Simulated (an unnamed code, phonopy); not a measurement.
# Eu (Im-3m): thermal expansion from first principles

Aim: the lattice, expansion, heat capacity and bulk modulus of Eu as it warms.

Program: the unnamed code. Level of theory: DFT PBE, scalar-relativistic, plane waves, PAW. Results are calculated unless marked as measured.

The database entry behind the starting cell differs from later determinations by our own check (about 0.5 % long), so it need not match the best structure at ambient conditions.

## Step 1: The structure

Symmetry: Im-3m, No. 229, cubic system. The conventional cell has a = 4.606 Å, b = 4.606 Å, c = 4.606 Å, α = 90.00°, β = 90.00°, γ = 90.00°. Eu has 8 Eu at 3.99 Å nearest.

Structure file:

```cif
data_structure
_symmetry_space_group_name_H-M 'P 1'
_symmetry_Int_Tables_number 1
_cell_length_a 3.9889
_cell_length_b 3.9889
_cell_length_c 3.9889
_cell_angle_alpha 109.471
_cell_angle_beta 109.471
_cell_angle_gamma 109.471
_cell_volume 48.86
loop_
_atom_site_label
_atom_site_type_symbol
_atom_site_fract_x
_atom_site_fract_y
_atom_site_fract_z
_atom_site_occupancy
Eu1 Eu 0.00000 0.00000 0.00000 1
```

## Step 2: Probe on a coarse mesh

A cheap single point shows whether the cell is a metal or an insulator and how far it is from rest; that sets the k-mesh and the occupations of what follows.

File input.yaml:

```yaml
crystal:
  lattice:
    - [-2.303, 2.303, 2.303]
    - [2.303, -2.303, 2.303]
    - [2.303, 2.303, -2.303]
  atoms:
    - { symbol: Eu, position: [0.0, 0.0, 0.0], spin: 7.0 }
kpoints:
  mp_grid: { grid: [6, 6, 6] }
hamiltonian:
  xc: pbe
scf:
  occupations: { method: gaussian, width: 0.1 }
  lower_state_search: "off"
output:
  forces: true
  stress: true
  eigenvalues: true
  populations: true
magnetization:
  spin_polarized: true
```

Launch:

```bash
$ dft run input.yaml --threads 4 --pin off --max-ram 8192MiB --backend cpu --events-out ev --progress --plain --runs-dir out
```

The runs that follow: relaxation; A second relaxation; relaxing to small residual forces and stress; A faulty attempt; phonons on strained cells; quasi-harmonic fit by phonopy; phonons on strained cells, q-mesh 4×4×4. Settings of the main run: cutoff 487.2 eV, 16×16×16 k-mesh, Gaussian occupations, smearing width 0.15 eV, collinear spin, highest temperature 1200 K, 2×2×2 q-mesh, starting moments 7.72 μB.

Q: Predict the C_P at 298 K.

Near room temperature Eu expands by 85.8 × 10⁻⁶/K in volume by PBE, with C_P = 26.5 J/(mol K) per mole of atoms and B_T = 11.9 GPa. The q-mesh is coarse, and the expansion can converge slowly with it. C_P at room temperature is 106 % of the classical 3R an atom; C_V is 104 %, and the rest is expansion work. In this metal the study includes the electrons' free energy, which adds a term that grows with temperature, so the heat capacities need not level off at 3R.

| Property | Result |
| --- | --- |
| volume expansion coefficient at 298 K | 85.81 1e-6/K |
| C_P at 298 K | 26.50 J/mol-atom/K |
| isothermal bulk modulus at 298 K | 11.93 GPa |
| Grüneisen parameter at 298 K | 1.027 |
| volume at 298 K | 43.03 Å³/atom |
| principal linear expansion coefficients at 298 K | 28.6, 28.6, 28.6 1e-6/K |

The cell of these runs is 14 % smaller in volume than the database cell; frequencies and all that rests on them shift with it.

Measured cost of this study's runs, whether or not they are used above (unnamed code, Eu, 1 atom), all on 4 threads of Arm Neoverse V2, shared host:

| run | level | k-mesh | cutoff | q-mesh | runs | wall time |
| --- | --- | --- | --- | --- | --- | --- |
| SCF | PBE, spin-polarised | 6×6×6 | 420 eV | – | 1 | 1.4 s |
| cell relaxation | PBE, spin-polarised | 14×14×14 | 420 eV | – | 2 | 5.5 to 17 s each |
| cell relaxation | PBE, spin-polarised | 16×16×16 | 420 eV | – | 1 | 9.4 s |
| phonons and thermal expansion (ended with an error) | PBE | 17×17×17 | – | – | 1 | 0.02 s |
| DFPT phonons and thermal expansion | PBE, spin-polarised | 16×16×16 | 487.2 eV | 2×2×2 | 1 | 16 min |
| DFPT phonons and thermal expansion (ended with an error) | PBE, spin-polarised | 16×16×16 | 487.2 eV | 4×4×4 | 1 | 13 min |

[Logs are printed without paths, hosts, clocks, repeated set-up lines and the standing remarks that a program may print on its own settings, such as how far it seeks lower states.]

[Hosts, paths, dates, database ids (printed as entryN), source tags and the programs' standing remarks are cut or masked in the printed files.]

[A step with changed settings may run another functional than the one named; its input shows which.]

[Pressures of single members of a volume series are the stress at the run's cutoff; with an incomplete basis they can lie off −dE/dV of the same runs, and they are not shown converged.]
